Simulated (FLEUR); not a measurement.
# Magnetic state of Al3V from several starts

Wanted: the moments of Al3V and the energy of each order that was tried.

Program: FLEUR MaX-R8.1. Level of theory: PBE; all-electron FLAPW, Dirac cores, scalar-relativistic bands. Results are calculated unless marked as measured.

Most raw output is cut from this account.

**1. Starting point**

Symmetry: Pm-3m, No. 221, cubic system. The conventional cell has a = 3.905 Å, b = 3.905 Å, c = 3.905 Å, α = 90.00°, β = 90.00°, γ = 90.00°. Nearest to Al lie 8 Al at 2.76 Å and 4 V at 2.76 Å. V has 12 Al at 2.76 Å nearest. Farther neighbours are not listed.

The settings of this session are cheaper than careful work needs (see the inputs), so it shows what such settings give, not the properties of the crystal.

The cell comes from a database of computed structures and need not be the stable phase.

**2. Start 1: ferro +**

The parallel start is the test of whether parallel moments hold.

inpgen writes inp.xml from crystal.txt; cutoffs, mixing, functional, smearing and local orbitals are then set in the file. The k list default-1 (kpts.xml, not shown) is a Γ-centred 8×8×8 mesh; where the ranks do not divide the number of points, some are split in two of half the weight.

Input file inp.xml:

```
<?xml version="1.0" encoding="UTF-8" standalone="no"?>
<fleurInput fleurInputVersion="0.39">
   <comment>
      Al3V
   </comment>
   <calculationSetup>
      <cutoffs Kmax="2.52" Gmax="7.6" GmaxXC="7.6" numbands="0"/>
      <scfLoop itmax="90" minDistance="0.00002" maxIterBroyd="15" imix="Anderson" alpha="0.05" precondParam="0.0" spinf="2.0" sdNocoIR="T"/>
      <coreElectrons ctail="T" frcor="F" kcrel="0" coretail_lmax="0"/>
      <xcFunctional name="pbe" relativisticCorrections="F"/>
      <magnetism jspins="2"/>
      <soc l_soc="F" theta="0.0" phi="0.0" spav="F"/>
      <expertModes spex="0" secvar="F"/>
      <geometryOptimization l_f="F" forcealpha="1.0" forcemix="BFGS" epsdisp="0.00001" epsforce="0.00001"/>
      <ldaU l_linMix="F" mixParam="0.05" spinf="1.0"/>
   </calculationSetup>
   <cell>
      <bzIntegration valenceElectrons="22.0" mode="hist" fermiSmearingEnergy="0.00293995">
         <kPointListSelection listName="default-1"/>
         <xi:include xmlns:xi="http://www.w3.org/2001/XInclude" href="kpts.xml"> </xi:include>
      </bzIntegration>
      <xi:include xmlns:xi="http://www.w3.org/2001/XInclude" href="sym.xml"> </xi:include>
      <bulkLattice scale="1.0">
         <bravaisMatrix>
            <row-1>    7.3800457001588589     0.0000000000000000     0.0000000000000000</row-1>
            <row-2>    0.0000000000000000     7.3800457001588589     0.0000000000000000</row-2>
            <row-3>    0.0000000000000000     0.0000000000000000     7.3800457001588589</row-3>
         </bravaisMatrix>
      </bulkLattice>
   </cell>
   <atomSpecies>
      <species name="Aluminum (Al)" element="Al" atomicNumber="13">
         <mtSphere radius="2.54" gridPoints="839" logIncrement="0.014"/>
         <atomicCutoffs lmax="10" lnonsphr="8"/>
         <electronConfig flipSpins="F">
            <coreConfig>(1s1/2) (2s1/2) (2p1/2) (2p3/2)</coreConfig>
            <valenceConfig>(3s1/2) (3p1/2) (3p3/2)</valenceConfig>
            <stateOccupation state="(3p1/2)" spinUp="0.166667" spinDown="0.166667"/>
            <stateOccupation state="(3p3/2)" spinUp="0.333333" spinDown="0.333333"/>
         </electronConfig>
         <energyParameters s="3" p="3" d="3" f="4"/>
      </species>
      <species name="Vanadium (1.501" element="V" atomicNumber="23">
         <mtSphere radius="2.54" gridPoints="839" logIncrement="0.014"/>
         <atomicCutoffs lmax="10" lnonsphr="8"/>
         <electronConfig flipSpins="F">
            <coreConfig>(1s1/2) (2s1/2) (2p1/2) (2p3/2)</coreConfig>
            <valenceConfig>(3s1/2) (3p1/2) (3p3/2) (4s1/2) (3d3/2) (3d5/2)</valenceConfig>
            <stateOccupation state="(3d3/2)" spinUp="0.6" spinDown="0.6"/>
            <stateOccupation state="(3d5/2)" spinUp="1.6505" spinDown="0.1495"/>
         </electronConfig>
         <energyParameters s="4" p="4" d="3" f="4"/>
         <lo type="SCLO" l="0" n="3" eDeriv="0"/>
         <lo type="SCLO" l="1" n="3" eDeriv="0"/>
      </species>
   </atomSpecies>
   <atomGroups>
      <atomGroup species="Aluminum (Al)">
         <relPos label="                   1">1.000/2.000 1.000/2.000 .0000000000</relPos>
         <relPos label="                   2">1.000/2.000 .0000000000 1.000/2.000</relPos>
         <relPos label="                   3">.0000000000 1.000/2.000 1.000/2.000</relPos>
         <force calculate="T" relaxXYZ="TTT"/>
      </atomGroup>
      <atomGroup species="Vanadium (1.501">
         <relPos label="                   4">.0000000000 .0000000000 .0000000000</relPos>
         <force calculate="T" relaxXYZ="TTT"/>
      </atomGroup>
   </atomGroups>
   <output dos="F" band="F" slice="F">
      <bandDOS minEnergy="-.5*Htr" maxEnergy="0.5*Htr" sigma="0.015" storeEVData="T"/>
      <plotting iplot="0" polar="F">
         <plot TwoD="T" vec1="  1.0  0.0  0.0" vec2="  0.0  1.0  0.0" vec3="  0.0  0.0  1.0" zero="  0.0  0.0  0.0" file="plot"/>
      </plotting>
      <moessbauerParams electricFieldGradient="F" isomerShift="F" coreHyperfine="F" valenceHyperfine="F"/>
   </output>
</fleurInput>
```

Input file crystal.txt:

```
Al3V
&input film=F cartesian=F /
3.90535200000  0.00000000000  0.00000000000
0.00000000000  3.90535200000  0.00000000000
0.00000000000  0.00000000000  3.90535200000
1.8897261246
1.0 1.0 1.0

4
13 0.50000000000  0.50000000000  0.00000000000
13 0.50000000000  0.00000000000  0.50000000000
13 0.00000000000  0.50000000000  0.50000000000
23 0.00000000000  0.00000000000  0.00000000000 : 1.501

&kpt div1=8 div2=8 div3=8 gamma=T /
```

Launch:

```sh
$ OMP_NUM_THREADS=1 inpgen -f crystal.txt > inpgen.log  # inp.xml is then edited as shown
$ OMP_NUM_THREADS=1 mpirun -n 4 fleur_MPI > fleur.log
```

Wall time 20 s (4 MPI ranks of Arm Neoverse V1, shared host); peak memory 0.24 GiB; 79 s of CPU time.

Spin moment in the muffin-tin sphere by atom:

```tsv
atom	spin moment in the muffin-tin sphere (μB)
Al1	-0.01
Al2	-0.01
Al3	-0.01
V4	1.07
```

This step gave:

```
free energy                                                       : -45654.7675 eV
program's band gap on this mesh (in a metal only a level spacing) : 0.002536 eV
magnetization                                                     : 1.159 μB
final state                                                       : ferromagnetic
```

After 32 cycles the largest moment stands at 1.07 μB.

**3. Run 2 (antiferro q=(0,1/2,1/2) +-)**

Another pattern of signs weighs the neighbour shells otherwise.

The cell is doubled to 8 atoms to hold this order. The mesh is halved along the doubled vector, so that both cells sample the same points. The k list default-1 (kpts.xml, not shown) is a Γ-centred 8×4×8 mesh.

inp.xml, as its differences from that of step 2:

```diff
@@ -17,3 +17,3 @@
    <cell>
-      <bzIntegration valenceElectrons="22.0" mode="hist" fermiSmearingEnergy="0.00293995">
+      <bzIntegration valenceElectrons="44.0" mode="hist" fermiSmearingEnergy="0.00293995">
          <kPointListSelection listName="default-1"/>
@@ -25,4 +25,4 @@
             <row-1>    7.3800457001588589     0.0000000000000000     0.0000000000000000</row-1>
-            <row-2>    0.0000000000000000     7.3800457001588589     0.0000000000000000</row-2>
-            <row-3>    0.0000000000000000     0.0000000000000000     7.3800457001588589</row-3>
+            <row-2>    0.0000000000000000    14.7600914003177177     0.0000000000000000</row-2>
+            <row-3>    0.0000000000000000     7.3800457001588589     7.3800457001588589</row-3>
          </bravaisMatrix>
@@ -55,2 +55,15 @@
       </species>
+      <species name="Vanadium (-1.501" element="V" atomicNumber="23">
+         <mtSphere radius="2.54" gridPoints="839" logIncrement="0.014"/>
+         <atomicCutoffs lmax="10" lnonsphr="8"/>
+         <electronConfig flipSpins="F">
+            <coreConfig>(1s1/2) (2s1/2) (2p1/2) (2p3/2)</coreConfig>
+            <valenceConfig>(3s1/2) (3p1/2) (3p3/2) (4s1/2) (3d3/2) (3d5/2)</valenceConfig>
+            <stateOccupation state="(3d3/2)" spinUp="0.6" spinDown="0.6"/>
+            <stateOccupation state="(3d5/2)" spinUp="0.1495" spinDown="1.6505"/>
+         </electronConfig>
+         <energyParameters s="4" p="4" d="3" f="4"/>
+         <lo type="SCLO" l="0" n="3" eDeriv="0"/>
+         <lo type="SCLO" l="1" n="3" eDeriv="0"/>
+      </species>
    </atomSpecies>
@@ -58,5 +71,14 @@
       <atomGroup species="Aluminum (Al)">
-         <relPos label="                   1">1.000/2.000 1.000/2.000 .0000000000</relPos>
-         <relPos label="                   2">1.000/2.000 .0000000000 1.000/2.000</relPos>
-         <relPos label="                   3">.0000000000 1.000/2.000 1.000/2.000</relPos>
+         <relPos label="                   1">1.000/2.000 1.000/4.000 .0000000000</relPos>
+         <relPos label="                   2">1.000/2.000 -1.000/4.000 .0000000000</relPos>
+         <force calculate="T" relaxXYZ="TTT"/>
+      </atomGroup>
+      <atomGroup species="Aluminum (Al)">
+         <relPos label="                   3">1.000/2.000 -1.000/4.000 1.000/2.000</relPos>
+         <relPos label="                   4">1.000/2.000 1.000/4.000 1.000/2.000</relPos>
+         <force calculate="T" relaxXYZ="TTT"/>
+      </atomGroup>
+      <atomGroup species="Aluminum (Al)">
+         <relPos label="                   5">.0000000000 .0000000000 1.000/2.000</relPos>
+         <relPos label="                   6">.0000000000 1.000/2.000 1.000/2.000</relPos>
          <force calculate="T" relaxXYZ="TTT"/>
@@ -64,3 +86,7 @@
       <atomGroup species="Vanadium (1.501">
-         <relPos label="                   4">.0000000000 .0000000000 .0000000000</relPos>
+         <relPos label="                   7">.0000000000 .0000000000 .0000000000</relPos>
+         <force calculate="T" relaxXYZ="TTT"/>
+      </atomGroup>
+      <atomGroup species="Vanadium (-1.501">
+         <relPos label="                   8">.0000000000 1.000/2.000 .0000000000</relPos>
          <force calculate="T" relaxXYZ="TTT"/>
```

Input file crystal.txt:

```
Al3V
&input film=F cartesian=F /
3.90535200000  0.00000000000  0.00000000000
0.00000000000  7.81070400000  0.00000000000
0.00000000000  3.90535200000  3.90535200000
1.8897261246
1.0 1.0 1.0

8
13 0.50000000000  0.25000000000  0.00000000000
13 0.50000000000  0.75000000000  0.00000000000
13 0.50000000000  0.75000000000  0.50000000000
13 0.50000000000  0.25000000000  0.50000000000
13 0.00000000000  0.00000000000  0.50000000000
13 0.00000000000  0.50000000000  0.50000000000
23 0.00000000000  0.00000000000  0.00000000000 : 1.501
23 0.00000000000  0.50000000000  0.00000000000 : -1.501

&kpt div1=8 div2=4 div3=8 gamma=T /
```

Elapsed: 3.5 min, on 4 MPI ranks; peak memory 0.49 GiB.

The spin moment in the muffin-tin sphere vanishes on all atoms.

This step gave:

```
free energy                                                       : -91309.5532 eV
program's band gap on this mesh (in a metal only a level spacing) : 0.03423 eV
final state                                                       : non-magnetic
```

It lies 9.07 meV a seeded atom under the first start.

**4. Order 3, typed as antiferro q=(1/2,1/2,1/2) +-**

Reversing part of the moments tests the sign of the couplings between them.

This order needs a doubled cell of 8 atoms. The mesh is halved along the doubled vector, so that both cells sample the same points. The k list default-1 (kpts.xml, not shown) is a Γ-centred 4×8×8 mesh.

inp.xml, as its differences from that of step 3:

```diff
@@ -24,5 +24,5 @@
          <bravaisMatrix>
-            <row-1>    7.3800457001588589     0.0000000000000000     0.0000000000000000</row-1>
-            <row-2>    0.0000000000000000    14.7600914003177177     0.0000000000000000</row-2>
-            <row-3>    0.0000000000000000     7.3800457001588589     7.3800457001588589</row-3>
+            <row-1>   14.7600914003177177     0.0000000000000000     0.0000000000000000</row-1>
+            <row-2>    7.3800457001588589     7.3800457001588589     0.0000000000000000</row-2>
+            <row-3>    7.3800457001588589     0.0000000000000000     7.3800457001588589</row-3>
          </bravaisMatrix>
@@ -71,4 +71,6 @@
       <atomGroup species="Aluminum (Al)">
-         <relPos label="                   1">1.000/2.000 1.000/4.000 .0000000000</relPos>
-         <relPos label="                   2">1.000/2.000 -1.000/4.000 .0000000000</relPos>
+         <relPos label="                   1">.0000000000 1.000/2.000 .0000000000</relPos>
+         <relPos label="                   2">1.000/2.000 1.000/2.000 .0000000000</relPos>
+         <relPos label="                   3">.0000000000 .0000000000 1.000/2.000</relPos>
+         <relPos label="                   4">1.000/2.000 .0000000000 1.000/2.000</relPos>
          <force calculate="T" relaxXYZ="TTT"/>
@@ -76,8 +78,3 @@
       <atomGroup species="Aluminum (Al)">
-         <relPos label="                   3">1.000/2.000 -1.000/4.000 1.000/2.000</relPos>
-         <relPos label="                   4">1.000/2.000 1.000/4.000 1.000/2.000</relPos>
-         <force calculate="T" relaxXYZ="TTT"/>
-      </atomGroup>
-      <atomGroup species="Aluminum (Al)">
-         <relPos label="                   5">.0000000000 .0000000000 1.000/2.000</relPos>
+         <relPos label="                   5">1.000/2.000 1.000/2.000 1.000/2.000</relPos>
          <relPos label="                   6">.0000000000 1.000/2.000 1.000/2.000</relPos>
@@ -90,3 +87,3 @@
       <atomGroup species="Vanadium (-1.501">
-         <relPos label="                   8">.0000000000 1.000/2.000 .0000000000</relPos>
+         <relPos label="                   8">1.000/2.000 .0000000000 .0000000000</relPos>
          <force calculate="T" relaxXYZ="TTT"/>
```

Input file crystal.txt:

```
Al3V
&input film=F cartesian=F /
7.81070400000  0.00000000000  0.00000000000
3.90535200000  3.90535200000  0.00000000000
3.90535200000  0.00000000000  3.90535200000
1.8897261246
1.0 1.0 1.0

8
13 0.00000000000  0.50000000000  0.00000000000
13 0.50000000000  0.50000000000  0.00000000000
13 0.00000000000  0.00000000000  0.50000000000
13 0.50000000000  0.00000000000  0.50000000000
13 0.50000000000  0.50000000000  0.50000000000
13 0.00000000000  0.50000000000  0.50000000000
23 0.00000000000  0.00000000000  0.00000000000 : 1.501
23 0.50000000000  0.00000000000  0.00000000000 : -1.501

&kpt div1=4 div2=8 div3=8 gamma=T /
```

It took 82 s on 4 MPI ranks; peak memory 0.43 GiB.

Spin moment in the muffin-tin sphere by atom:

```tsv
atom	spin moment in the muffin-tin sphere (μB)
Al1	0.000
Al2	0.000
Al3	0.000
Al4	0.000
Al5	0.000
Al6	0.000
V7	0.766
V8	-0.766
```

Read from the output:

* free energy: -91309.5590 eV
* program's band gap on this mesh (in a metal only a level spacing): 0.02516 eV
* magnetization: 0 μB
* final state: antiferromagnetic

It lies 12.0 meV a seeded atom under the first start, and its largest moment is 0.766 μB against 1.07 μB.

**5. Run 4 (antiferro q=(0,0,1/2) +-)**

The cell is doubled to 8 atoms to hold this order. The mesh is halved along the doubled vector, so that both cells sample the same points. The k list default-1 (kpts.xml, not shown) is a Γ-centred 8×8×4 mesh.

inp.xml, as its differences from that of step 4:

```diff
@@ -24,5 +24,5 @@
          <bravaisMatrix>
-            <row-1>   14.7600914003177177     0.0000000000000000     0.0000000000000000</row-1>
-            <row-2>    7.3800457001588589     7.3800457001588589     0.0000000000000000</row-2>
-            <row-3>    7.3800457001588589     0.0000000000000000     7.3800457001588589</row-3>
+            <row-1>    7.3800457001588589     0.0000000000000000     0.0000000000000000</row-1>
+            <row-2>    0.0000000000000000     7.3800457001588589     0.0000000000000000</row-2>
+            <row-3>    0.0000000000000000     0.0000000000000000    14.7600914003177177</row-3>
          </bravaisMatrix>
@@ -71,6 +71,3 @@
       <atomGroup species="Aluminum (Al)">
-         <relPos label="                   1">.0000000000 1.000/2.000 .0000000000</relPos>
-         <relPos label="                   2">1.000/2.000 1.000/2.000 .0000000000</relPos>
-         <relPos label="                   3">.0000000000 .0000000000 1.000/2.000</relPos>
-         <relPos label="                   4">1.000/2.000 .0000000000 1.000/2.000</relPos>
+         <relPos label="                   1">1.000/2.000 1.000/2.000 .0000000000</relPos>
          <force calculate="T" relaxXYZ="TTT"/>
@@ -78,4 +75,10 @@
       <atomGroup species="Aluminum (Al)">
-         <relPos label="                   5">1.000/2.000 1.000/2.000 1.000/2.000</relPos>
-         <relPos label="                   6">.0000000000 1.000/2.000 1.000/2.000</relPos>
+         <relPos label="                   2">1.000/2.000 1.000/2.000 1.000/2.000</relPos>
+         <force calculate="T" relaxXYZ="TTT"/>
+      </atomGroup>
+      <atomGroup species="Aluminum (Al)">
+         <relPos label="                   3">1.000/2.000 .0000000000 1.000/4.000</relPos>
+         <relPos label="                   4">1.000/2.000 .0000000000 -1.000/4.000</relPos>
+         <relPos label="                   5">.0000000000 1.000/2.000 1.000/4.000</relPos>
+         <relPos label="                   6">.0000000000 1.000/2.000 -1.000/4.000</relPos>
          <force calculate="T" relaxXYZ="TTT"/>
@@ -87,3 +90,3 @@
       <atomGroup species="Vanadium (-1.501">
-         <relPos label="                   8">1.000/2.000 .0000000000 .0000000000</relPos>
+         <relPos label="                   8">.0000000000 .0000000000 1.000/2.000</relPos>
          <force calculate="T" relaxXYZ="TTT"/>
```

Input file crystal.txt:

```
Al3V
&input film=F cartesian=F /
3.90535200000  0.00000000000  0.00000000000
0.00000000000  3.90535200000  0.00000000000
0.00000000000  0.00000000000  7.81070400000
1.8897261246
1.0 1.0 1.0

8
13 0.50000000000  0.50000000000  0.00000000000
13 0.50000000000  0.50000000000  0.50000000000
13 0.50000000000  0.00000000000  0.25000000000
13 0.50000000000  0.00000000000  0.75000000000
13 0.00000000000  0.50000000000  0.25000000000
13 0.00000000000  0.50000000000  0.75000000000
23 0.00000000000  0.00000000000  0.00000000000 : 1.501
23 0.00000000000  0.00000000000  0.50000000000 : -1.501

&kpt div1=8 div2=8 div3=4 gamma=T /
```

Wall time 2.4 min (4 MPI ranks); peak memory 0.45 GiB; 9.6 min of CPU time.

This step gave:

```yaml
free_energy: -91309.5532 eV
program_s_band_gap_on_this_mesh_in_a_metal_only_a_level_spacing: 0.03422 eV
final_state: non-magnetic
```

It lies 9.07 meV a seeded atom under the first start.

(Continued in part 2 of 2.)

[Logs and program files are shortened in this print: banners, set-up blocks, solver, clock and traceback lines can be left out without a mark of their own.]

[Logs are printed without paths, hosts, clocks, repeated set-up lines and the standing remarks that a program may print on its own settings, such as how far it seeks lower states.]

[Hosts, paths, dates, database ids (printed as entryN), source tags and the programs' standing remarks are cut or masked in the printed files.]

[Where a cell is said to come from a database of computed structures, the database is the Materials Project.]
